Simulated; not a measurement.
**The self-interstitial Zn_i (4-fold void) in ZnP2O6 (C2/c) at charge +2**

One charge state (+2) of a self-interstitial in ZnP2O6 (C2/c), run in a cell of 72 host atoms with 1 Zn put in.

Calculated with an electronic-structure code; plane-wave PAW DFT, PBEsol and LDA; relaxation and single points of a defect supercell at fixed charge in a uniform background.

### 1. Set-up

The cell holds 73 atoms: 9 Zn, 16 P and 48 O. Its edges and angles: a = 10.196 Å, b = 9.464 Å, c = 13.214 Å, α = 50.2°, β = 61.9°, γ = 84.4°. It derives from ZnP2O6 (space group C2/c). Nearest the centre at fractional (0.968, 0.282, 0.218): Zn73 at 0.00 Å, O63 at 2.28 Å, O59 at 2.28 Å, O35 at 2.29 Å, O37 at 2.29 Å, O47 at 2.57 Å, O41 at 2.57 Å, P19 at 2.82 Å. The cell carries charge +2.

Screening for the image-charge correction: ε∞ = (2.92, 3.00, 2.95), ε0 = principal values (6.01, 7.97, 7.97), from a response run on this crystal (DFPT, PBEsol) at that run's own cell.

The cell's shortest repeat is 9.5 Å.

### 2. Geometry, PBEsol

Each atom starts 0.05 Å or so off its site in a random direction: a symmetric start keeps its symmetry, and would miss off-centre moves and Jahn–Teller distortions. Forces are taken at one point at (¼, ¼, ¼). The cell holds 2 electrons fewer than the neutral one, with a uniform background that keeps it neutral on the whole.

Contents of qp2.relax/input.yaml:

```yaml
crystal:
  lattice:
    - [-1.57311879, 8.88955154, 4.73855647]
    - [8.20324943, 0.0, 4.7203215]
    - [9.77636822, 8.88955154, -0.01823498]
  atoms:
    - { symbol: Zn, position: [0.18413438, 0.06586562, 0.43413438] }
    - { symbol: Zn, position: [0.18413438, 0.06586562, 0.93413438] }
    - { symbol: Zn, position: [0.68413438, 0.56586562, 0.43413438] }
    - { symbol: Zn, position: [0.68413438, 0.56586562, 0.93413438] }
    - { symbol: Zn, position: [0.31586562, 0.43413438, 0.06586562] }
    - { symbol: Zn, position: [0.31586562, 0.43413438, 0.56586562] }
    - { symbol: Zn, position: [0.81586562, 0.93413438, 0.06586562] }
    - { symbol: Zn, position: [0.81586562, 0.93413438, 0.56586562] }
    - { symbol: P, position: [0.21996012, 0.02428816, 0.1899619] }
    - { symbol: P, position: [0.21996012, 0.02428816, 0.6899619] }
    - { symbol: P, position: [0.71996012, 0.52428816, 0.1899619] }
    - { symbol: P, position: [0.71996012, 0.52428816, 0.6899619] }
    - { symbol: P, position: [0.4399619, 0.81578982, 0.46996012] }
    - { symbol: P, position: [0.4399619, 0.81578982, 0.96996012] }
    - { symbol: P, position: [0.9399619, 0.31578982, 0.46996012] }
    - { symbol: P, position: [0.9399619, 0.31578982, 0.96996012] }
    - { symbol: P, position: [0.28003988, 0.47571184, 0.3100381] }
    - { symbol: P, position: [0.28003988, 0.47571184, 0.8100381] }
    - { symbol: P, position: [0.78003988, 0.97571184, 0.3100381] }
    - { symbol: P, position: [0.78003988, 0.97571184, 0.8100381] }
    - { symbol: P, position: [0.0600381, 0.68421018, 0.03003988] }
    - { symbol: P, position: [0.0600381, 0.68421018, 0.53003988] }
    - { symbol: P, position: [0.5600381, 0.18421018, 0.03003988] }
    - { symbol: P, position: [0.5600381, 0.18421018, 0.53003988] }
    - { symbol: O, position: [0.14922367, 0.0433204, 0.10707653] }
    - { symbol: O, position: [0.14922367, 0.0433204, 0.60707653] }
    - { symbol: O, position: [0.64922367, 0.5433204, 0.10707653] }
    - { symbol: O, position: [0.64922367, 0.5433204, 0.60707653] }
    - { symbol: O, position: [0.35707653, 0.95037941, 0.39922367] }
    - { symbol: O, position: [0.35707653, 0.95037941, 0.89922367] }
    - { symbol: O, position: [0.85707653, 0.45037941, 0.39922367] }
    - { symbol: O, position: [0.85707653, 0.45037941, 0.89922367] }
    - { symbol: O, position: [0.35077633, 0.4566796, 0.39292347] }
    - { symbol: O, position: [0.35077633, 0.4566796, 0.89292347] }
    - { symbol: O, position: [0.85077633, 0.9566796, 0.39292347] }
    - { symbol: O, position: [0.85077633, 0.9566796, 0.89292347] }
    - { symbol: O, position: [0.14292347, 0.54962059, 0.10077633] }
    - { symbol: O, position: [0.14292347, 0.54962059, 0.60077633] }
    - { symbol: O, position: [0.64292347, 0.04962059, 0.10077633] }
    - { symbol: O, position: [0.64292347, 0.04962059, 0.60077633] }
    - { symbol: O, position: [0.19737734, 0.14712822, 0.22947684] }
    - { symbol: O, position: [0.19737734, 0.14712822, 0.72947684] }
    - { symbol: O, position: [0.69737734, 0.64712822, 0.22947684] }
    - { symbol: O, position: [0.69737734, 0.64712822, 0.72947684] }
    - { symbol: O, position: [0.47947684, 0.6760176, 0.44737734] }
    - { symbol: O, position: [0.47947684, 0.6760176, 0.94737734] }
    - { symbol: O, position: [0.97947684, 0.1760176, 0.44737734] }
    - { symbol: O, position: [0.97947684, 0.1760176, 0.94737734] }
    - { symbol: O, position: [0.09663666, 0.44198595, 0.40989306] }
    - { symbol: O, position: [0.09663666, 0.44198595, 0.90989306] }
    - { symbol: O, position: [0.59663666, 0.94198595, 0.40989306] }
    - { symbol: O, position: [0.59663666, 0.94198595, 0.90989306] }
    - { symbol: O, position: [0.15989306, 0.80148433, 0.34663666] }
    - { symbol: O, position: [0.15989306, 0.80148433, 0.84663666] }
    - { symbol: O, position: [0.65989306, 0.30148433, 0.34663666] }
    - { symbol: O, position: [0.65989306, 0.30148433, 0.84663666] }
    - { symbol: O, position: [0.40336334, 0.05801405, 0.09010694] }
    - { symbol: O, position: [0.40336334, 0.05801405, 0.59010694] }
    - { symbol: O, position: [0.90336334, 0.55801405, 0.09010694] }
    - { symbol: O, position: [0.90336334, 0.55801405, 0.59010694] }
    - { symbol: O, position: [0.34010694, 0.69851567, 0.15336334] }
    - { symbol: O, position: [0.34010694, 0.69851567, 0.65336334] }
    - { symbol: O, position: [0.84010694, 0.19851567, 0.15336334] }
    - { symbol: O, position: [0.84010694, 0.19851567, 0.65336334] }
    - { symbol: O, position: [0.02052316, 0.8239824, 0.05262266] }
    - { symbol: O, position: [0.02052316, 0.8239824, 0.55262266] }
    - { symbol: O, position: [0.52052316, 0.3239824, 0.05262266] }
    - { symbol: O, position: [0.52052316, 0.3239824, 0.55262266] }
    - { symbol: O, position: [0.30262266, 0.35287178, 0.27052316] }
    - { symbol: O, position: [0.30262266, 0.35287178, 0.77052316] }
    - { symbol: O, position: [0.80262266, 0.85287178, 0.27052316] }
    - { symbol: O, position: [0.80262266, 0.85287178, 0.77052316] }
    - { symbol: Zn, position: [0.968488, 0.281512, 0.218488] }
  host:
    repeats: [1, 1, 1]
    atoms:
      - { symbol: Zn, position: [0.18413438, 0.06586562, 0.43413438] }
      - { symbol: Zn, position: [0.18413438, 0.06586562, 0.93413438] }
      # ... 70 more atoms of the perfect host
total_charge: 2
basis:
  ecutwfc: 420
  xc_grid: 2
hamiltonian:
  xc: pbesol
kpoints:
  mp_grid: { grid: [1, 1, 1], shift: [0.25, 0.25, 0.25] }
scf:
  occupations: { method: fixed }
  max_iter: 100
output:
  forces: true
  charged_corrections:
    epsilon: [2.92, 3.0, 2.95]
    static_epsilon: [[6.07, 0.0, -0.33], [0.0, 7.97, 0.0], [-0.33, 0.0, 7.91]]
    defect_position: [0.968488, 0.281512, 0.218488]
relax:
  f_tol: 0.02
  max_steps: 80
  random_displacement: { amplitude: 0.05, seed: 285 }
checkpoint:
  write: "../qp2.relax.run"
  compress: false
  write_wavefunctions: true
  write_every: 100000
```

Started as:

```bash
$ dft run input.yaml --threads 4 --pin off --max-ram 7536MiB --backend cpu --events-out ev --progress --plain --runs-dir out
```

Numbers of over 12 decimals in the logs are rounded to 6 here.

The program printed:

```text
[... repeated set-up lines and file paths are left out, and long positions are rounded to six places ...]
Engine: dft, x86_64-unknown-linux-gnu
Pseudopotentials: kind: paw
Pseudopotential: Zn, paw, valence charge 12, recommended cutoff 420 eV (normal), Zn.paw
Pseudopotential: P, paw, valence charge 5, recommended cutoff 420 eV (normal), P.paw
Pseudopotential: O, paw, valence charge 6, recommended cutoff 420 eV (normal), O.paw
Functional definition: PBEsol
  exchange = pbesol_x
  correlation = pbesol_c
Crystal: 73 atoms, lattice volume = 823.122 Å³
Basis set: ecut = 420 eV, 16069 PW (Γ), exchange–correlation on 144×128×180 points (8 copies of the dense FFT grid, shifted against one another)
Bands: 310, of which v1, the nominal top of the filled ones, is band 237 counted from 1 (236 counted from 0)
Symmetry: 1 space group operations
k-points: 1
Non-local potential: Zn, projectors of the file, l = 0: 2, l = 1: 2, l = 2: 3, l = 3: 1
Non-local potential: P, projectors of the file, l = 0: 2, l = 1: 2, l = 2: 2
Non-local potential: O, projectors of the file, l = 0: 2, l = 1: 2, l = 2: 1
PAW form: soft (Blöchl's): semilocal exchange-correlation on the pseudo side does not see the compensation charge
PAW frozen core: Zn, regenerated for the run's functional, and the local potential with it (the file was generated under x = pbe(κ = 0.804, μ = 0.219515), c = pbe(β = 0.066725))
PAW frozen core: P, regenerated for the run's functional, and the local potential with it (the file was generated under x = pbe(κ = 0.804, μ = 0.219515), c = pbe(β = 0.066725))
PAW frozen core: O, regenerated for the run's functional, and the local potential with it (the file was generated under x = pbe(κ = 0.804, μ = 0.219515), c = pbe(β = 0.066725))
PAW one-centre angular grid: Zn, 590 points (default); XC on 64 Gauss nodes
PAW one-centre angular grid: P, 110 points (default); XC on 64 Gauss nodes
PAW one-centre angular grid: O, 110 points (default); XC on 64 Gauss nodes
Initial density: superposition of atomic densities (neutral atoms scaled as one to the charged cell's electrons: chi_scale 0, normalization atom), corrected by the library's trained network
Initial wavefunctions: pseudopotential atomic-orbital guess
Functional: x = pbesol(κ = 0.804, μ = 0.123457), c = pbesol(β = 0.046)
SCF iter   1: F=—  HF=-68326.406343 eV  |F-HF|=—  |Δ(HF+E_count)|=         —  Δρ=1.19e-2  dr2=1.12e0  ethr=1.77e-3  ⟨swp⟩=6.0  Hψ=1091  notcnv=0  defer=71
preconditioner: auto → Resta (q_TF=auto, 2.489 Å⁻¹)  ε∞=4.1  [insulator: Δε(μ)=2.529 eV  Ē_g=15.957 eV  n_scr=208 (ndim 8)  ℏωp=28.2 eV  f_vac=0.093  ε∞_Penn≈4.1]
SCF iter   2: F=—  HF=-68326.091431 eV  |F-HF|=—  |Δ(HF+E_count)|=   3.15e-1  Δρ=3.82e-3  dr2=2.26e-1  ethr=2.36e-4  ⟨swp⟩=3.0  Hψ=449  notcnv=0  defer=71
SCF iter   3: F=—  HF=-68326.019424 eV  |F-HF|=—  |Δ(HF+E_count)|=   7.20e-2  Δρ=2.48e-3  dr2=7.22e-2  ethr=4.76e-5  ⟨swp⟩=4.0  Hψ=421  notcnv=0  defer=71
SCF iter   4: F=—  HF=-68325.998311 eV  |F-HF|=—  |Δ(HF+E_count)|=   2.11e-2  Δρ=1.15e-3  dr2=7.47e-3  ethr=1.52e-5  ⟨swp⟩=4.0  Hψ=498  notcnv=0  defer=71
SCF iter   5: F=—  HF=-68325.997562 eV  |F-HF|=—  |Δ(HF+E_count)|=   7.49e-4  Δρ=3.59e-4  dr2=1.07e-3  ethr=1.58e-6  ⟨swp⟩=3.0  Hψ=508  notcnv=0  defer=71
SCF iter   6: F=—  HF=-68325.997209 eV  |F-HF|=—  |Δ(HF+E_count)|=   3.53e-4  Δρ=1.44e-4  dr2=1.44e-4  ethr=2.26e-7  ⟨swp⟩=3.0  Hψ=537  notcnv=0  defer=71
SCF iter   7: F=—  HF=-68325.997216 eV  |F-HF|=—  |Δ(HF+E_count)|=   7.21e-6  Δρ=6.03e-5  dr2=2.63e-5  ethr=3.03e-8  ⟨swp⟩=2.0  Hψ=479  notcnv=0  defer=71
SCF iter   8: F=—  HF=-68325.997246 eV  |F-HF|=—  |Δ(HF+E_count)|=   2.97e-5  Δρ=3.96e-5  dr2=1.04e-5  ethr=2.11e-9  ⟨swp⟩=6.0  Hψ=1133  notcnv=0
SCF iter   9: F=-68325.997246 eV  HF=-68325.997245 eV  |F-HF|=4.75e-7  |Δ(HF+E_count)|=   1.06e-6  Δρ=1.33e-5  dr2=1.26e-6  ethr=2.11e-9  ⟨swp⟩=4.0  Hψ=957  notcnv=0
SCF 1 converged in 9 iterations: F = -68325.997246 eV  dr2 = 1.26e-6
  greatest PAW one-centre occupation: 0.993 electrons in one spin orbital (limit 2), on the Zn atom at site 4 (counted from 0), in its partial waves of l = 2
relax step   1: F+E_penalty+E_count = -68325.99724552 eV  Δ(F+E_penalty+E_count) = +0.000e0 eV  max|allowed force component| = 5.906e0 eV/Å  Δτ_max = 0.0000 Å  (9 SCF iters, dr2 threshold 1.00e-5 eV, accepted)
[... the SCF cycles and remarks between the steps are left out from here to the last step ...]
relax step   2: F+E_penalty+E_count = -68328.41521206 eV  Δ(F+E_penalty+E_count) = -2.418e0 eV  max|allowed force component| = 3.493e0 eV/Å  Δτ_max = 0.0829 Å  (7 SCF iters, dr2 threshold 1.00e-4 eV, accepted)
relax step   3: F+E_penalty+E_count = -68329.99445151 eV  Δ(F+E_penalty+E_count) = -1.579e0 eV  max|allowed force component| = 1.411e0 eV/Å  Δτ_max = 0.2000 Å  (7 SCF iters, dr2 threshold 1.00e-4 eV, accepted)
relax step   4: F+E_penalty+E_count = -68330.54934924 eV  Δ(F+E_penalty+E_count) = -5.549e-1 eV  max|allowed force component| = 7.104e-1 eV/Å  Δτ_max = 0.2000 Å  (7 SCF iters, dr2 threshold 1.00e-4 eV, accepted)
relax step   5: F+E_penalty+E_count = -68330.71257998 eV  Δ(F+E_penalty+E_count) = -1.632e-1 eV  max|allowed force component| = 3.778e-1 eV/Å  Δτ_max = 0.2000 Å  (7 SCF iters, dr2 threshold 8.24e-5 eV, accepted)
relax step   6: F+E_penalty+E_count = -68330.68747166 eV  Δ(F+E_penalty+E_count) = +2.511e-2 eV  max|allowed force component| = 4.466e-1 eV/Å  Δτ_max = 0.1339 Å  (7 SCF iters, dr2 threshold 3.62e-5 eV, rejected (line search))
relax step   7: F+E_penalty+E_count = -68330.76381400 eV  Δ(F+E_penalty+E_count) = -5.123e-2 eV  max|allowed force component| = 5.197e-2 eV/Å  Δτ_max = 0.0670 Å  (10 SCF iters, accepted)
SCF iter   1: F=—  HF=-68330.768304 eV  |F-HF|=—  |Δ(HF+E_count)|=         —  Δρ=1.46e-3  dr2=7.00e-3  ethr=2.88e-5  ⟨swp⟩=5.0  Hψ=623  notcnv=0  defer=71
SCF iter   2: F=—  HF=-68330.766487 eV  |F-HF|=—  |Δ(HF+E_count)|=   1.82e-3  Δρ=7.47e-4  dr2=1.88e-3  ethr=1.48e-6  ⟨swp⟩=2.0  Hψ=423  notcnv=0  defer=71
SCF iter   3: F=—  HF=-68330.765971 eV  |F-HF|=—  |Δ(HF+E_count)|=   5.16e-4  Δρ=1.74e-4  dr2=1.72e-4  ethr=3.96e-7  ⟨swp⟩=2.0  Hψ=424  notcnv=0  defer=71
SCF iter   4: F=—  HF=-68330.765951 eV  |F-HF|=—  |Δ(HF+E_count)|=   2.03e-5  Δρ=5.43e-5  dr2=1.76e-5  ethr=3.62e-8  ⟨swp⟩=3.0  Hψ=480  notcnv=0  defer=71
SCF iter   5: F=—  HF=-68330.765950 eV  |F-HF|=—  |Δ(HF+E_count)|=   4.68e-7  Δρ=2.35e-5  dr2=3.52e-6  ethr=3.70e-9  ⟨swp⟩=3.0  Hψ=505  notcnv=0  defer=71
SCF iter   6: F=—  HF=-68330.765949 eV  |F-HF|=—  |Δ(HF+E_count)|=   8.03e-7  Δρ=7.12e-6  dr2=4.51e-7  ethr=7.43e-10  ⟨swp⟩=2.0  Hψ=429  notcnv=0  defer=71
SCF iter   7: F=—  HF=-68330.765950 eV  |F-HF|=—  |Δ(HF+E_count)|=   2.43e-7  Δρ=3.61e-6  dr2=1.10e-7  ethr=2.11e-11  ⟨swp⟩=6.0  Hψ=1138  notcnv=0
SCF iter   8: F=-68330.765950 eV  HF=-68330.765950 eV  |F-HF|=9.14e-9  |Δ(HF+E_count)|=   4.84e-8  Δρ=1.33e-6  dr2=1.56e-8  ethr=2.11e-11  ⟨swp⟩=4.0  Hψ=942  notcnv=0
SCF 8 converged in 8 iterations: F = -68330.765950 eV  dr2 = 1.56e-8
relax step   8: F+E_penalty+E_count = -68330.76594960 eV  Δ(F+E_penalty+E_count) = -2.136e-3 eV  max|allowed force component| = 1.312e-2 eV/Å  Δτ_max = 0.0156 Å  (8 SCF iters, accepted)
NSCF: frozen V_eff on 1 k-points
the band table was solved once a step of the walk had ended and its energy, with any forces and stress, was formed, with the checks that follow a solve (1473 applications of the Hamiltonian). They found nothing against the state; [...]
SCF converged after 8 iterations
Free energy (F): -68330.765950 eV
Harris-Foulkes:  -68330.765950 eV  (|F-HF|=9.14e-9)
Internal energy: -68330.765950 eV  (E = F + TS)
E sigma→0 (E₀):  -68330.765950 eV
Fermi energy:    4.584743 eV
--- Per-component energies (eV) ---
  E_band       = -1035.272797
  E_kinetic    = 10900.215436
  E_local      = -39804.078017  (includes V_loc(G=0)·N_el)
  E_nonlocal   = 8422.810059
  E_hartree    = 15459.487552
  E_xc         = -5690.547670
  E_vxc        = -5927.560091  (∫ρ·V_xc dr)
  E_paw        = -32388.121611  (= ΣΔE_a)
  E_vpaw       = -5545.754309  (= ΣTr[D̂ρ^β])
  E_aug_tail   = 0.116454  (compensation charges beyond the density's cutoff)
  E_ewald      = -25240.255703
  E_core_change = 9.607551  (= ΣΔE_core)
  E_smearing   = -0.000000  (= −TS)
  E_closure    = -0.000000  (closes the sum)
  E_deformation_potential = 26.175613  (in the stress; not in F)
  Σ components = -68330.765950   (vs F -68330.765950, Δ=0.00e0)
--- Forces (eV/Å), atoms counted from 1 ---
  atom   1  Zn    -0.00173626    -0.01311493     0.00040681
  atom   2  Zn     0.00456210    -0.00420550    -0.00048318
  [... 16 atoms left out ...]
  atom  19  P     -0.00193221     0.00217513     0.00427992
  [... 1 atom left out ...]
  atom  21  P      0.00247710     0.00335460    -0.00667529
  [... 13 atoms left out ...]
  atom  35  O      0.00231642    -0.00359289    -0.00233588
  [... 1 atom left out ...]
  atom  37  O      0.00078690    -0.00327112     0.00485629
  [... 3 atoms left out ...]
  atom  41  O     -0.00164911     0.00160058     0.00041587
  [... 5 atoms left out ...]
  atom  47  O      0.00144853    -0.00164679     0.00177354
  [... 7 atoms left out ...]
  atom  55  O      0.00003445    -0.00249943     0.00099063
  [... 3 atoms left out ...]
  atom  59  O      0.00120119    -0.00245382    -0.00154038
  [... 3 atoms left out ...]
  atom  63  O     -0.00174782     0.00042651    -0.00363676
  [... 9 atoms left out ...]
  atom  73  Zn    -0.00196950    -0.00397252    -0.00232341
  max |Σ_I F_I| component: 4.03e-5 eV/Å
--- Charged-cell corrections in eV (Makov–Payne, q = +2.000 e, ε = [[6.070, 0.000, -0.330], [0.000, 7.970, 0.000], [-0.330, 0.000, 7.910]]) ---
  F (periodic)     = -68330.765950  (uncorrected; the corrections below are reported, never added to it)
  E_corr1          = +1.206293  (monopole, q²α_M/2ε̄L, of the cell on which ε is isotropic)
  F Makov-Payne    = -68329.559656  (F + E_corr1; no measured alignment; for a localised charge, not one spread in a band: unchecked)
  no potential alignment in this run, which stands beside a crystal: run the host's input off dft write-host-input, and read the two finished runs by dft place-levels (neither reads a slab, a wire or a sheet, whose cell leaves a vacuum)
--- Band table (eV) ---
  k-point 0: bands = ["-17.0754", "-16.9898", "-16.9449", "-16.8809", [... 302 left out ...] "15.6820", "15.7183", "15.7707", "15.8380"]
--- Relaxed structure (8 steps of the walk, 7 accepted, 0 SCFs on fresh bases) ---
  F+E_penalty+E_count = -68330.76594960 eV   max|allowed force component| = 1.312e-2 eV/Å
  atoms:
    - { symbol: Zn, position: [0.194821, 0.056639, 0.443592] }
    - { symbol: Zn, position: [0.187501, 0.066478, 0.928339] }
    [... 16 atoms left out ...]
    - { symbol: P, position: [0.778380, 0.992001, 0.302033] }
    [... 1 atom left out ...]
    - { symbol: P, position: [0.053337, 0.679225, 0.027145] }
    [... 13 atoms left out ...]
    - { symbol: O, position: [0.855353, 1.008335, 0.371678] }
    [... 1 atom left out ...]
    - { symbol: O, position: [0.122824, 0.516143, 0.104232] }
    [... 3 atoms left out ...]
    - { symbol: O, position: [0.196618, 0.156010, 0.217654] }
    [... 5 atoms left out ...]
    - { symbol: O, position: [0.968488, 0.181173, 0.445710] }
    [... 7 atoms left out ...]
    - { symbol: O, position: [0.662310, 0.304580, 0.346256] }
    [... 3 atoms left out ...]
    - { symbol: O, position: [0.894767, 0.563732, 0.082345] }
    [... 3 atoms left out ...]
    - { symbol: O, position: [0.833473, 0.210898, 0.143537] }
    [... 9 atoms left out ...]
    - { symbol: Zn, position: [1.006825, 0.244510, 0.255782] }
```

Elapsed: 1.9 min, on 4 threads of Intel Xeon Platinum 8259CL at 2.50GHz (Skylake/Cascade Lake), shared host; peak memory 1.8 GiB.

Relaxation path:

```
step  energy less that of the first step (eV)  largest force component (eV/Å)
   1                                   0.0000                          5.9059
   2                                  -2.4180                          3.4933
   3                                  -3.9972                          1.4112
   4                                  -4.5521                          0.7104
   5                                  -4.7153                          0.3778
   6                                  -4.6902                          0.4466
   7                                  -4.7666                          0.0520
   8                                  -4.7687                          0.0131
```

Relaxation step 6 was tried and not accepted.

The atoms that moved most (Å, from the sites as typed, ahead of the random displacement, the mean shift of all atoms taken out):

```
atom      dx      dy      dz  length
Zn73   0.001   0.673   0.000   0.673
 O37  -0.209  -0.148  -0.260   0.365
 O35   0.209  -0.148   0.259   0.364
 Zn8   0.163   0.099  -0.191   0.270
 Zn5  -0.163   0.101   0.190   0.270
 Zn1   0.000   0.179   0.000   0.179
 O63   0.016  -0.146   0.021   0.148
 O59  -0.015  -0.145  -0.020   0.147
```

The largest force component ends at 0.0131 eV/Å, within the tolerance of 0.02 eV/Å. The energy fell by 4.77 eV, counted from the randomly displaced start.

Neighbours of Zn73 at the end:

```
atom  distance (Å)
 O37         1.945
 O35         1.946
 O41         2.001
 O47         2.001
 O59         2.934
 O63         2.935
 Zn8         2.965
 Zn5         2.966
```

(Part 1 of 2 ends here.)

[Logs are printed without paths, hosts, clocks, repeated set-up lines and the standing remarks that a program may print on its own settings, such as how far it seeks lower states.]

[Hosts, paths, dates, database ids (printed as entryN), source tags and the programs' standing remarks are cut or masked in the printed files.]

[A defect's name tells the site on which it was built; relaxed atoms can leave that site.]

[For some hosts the program warned that the k-mesh of the response run may be too coarse for force constants and the static dielectric constant; such warnings are not shown here.]
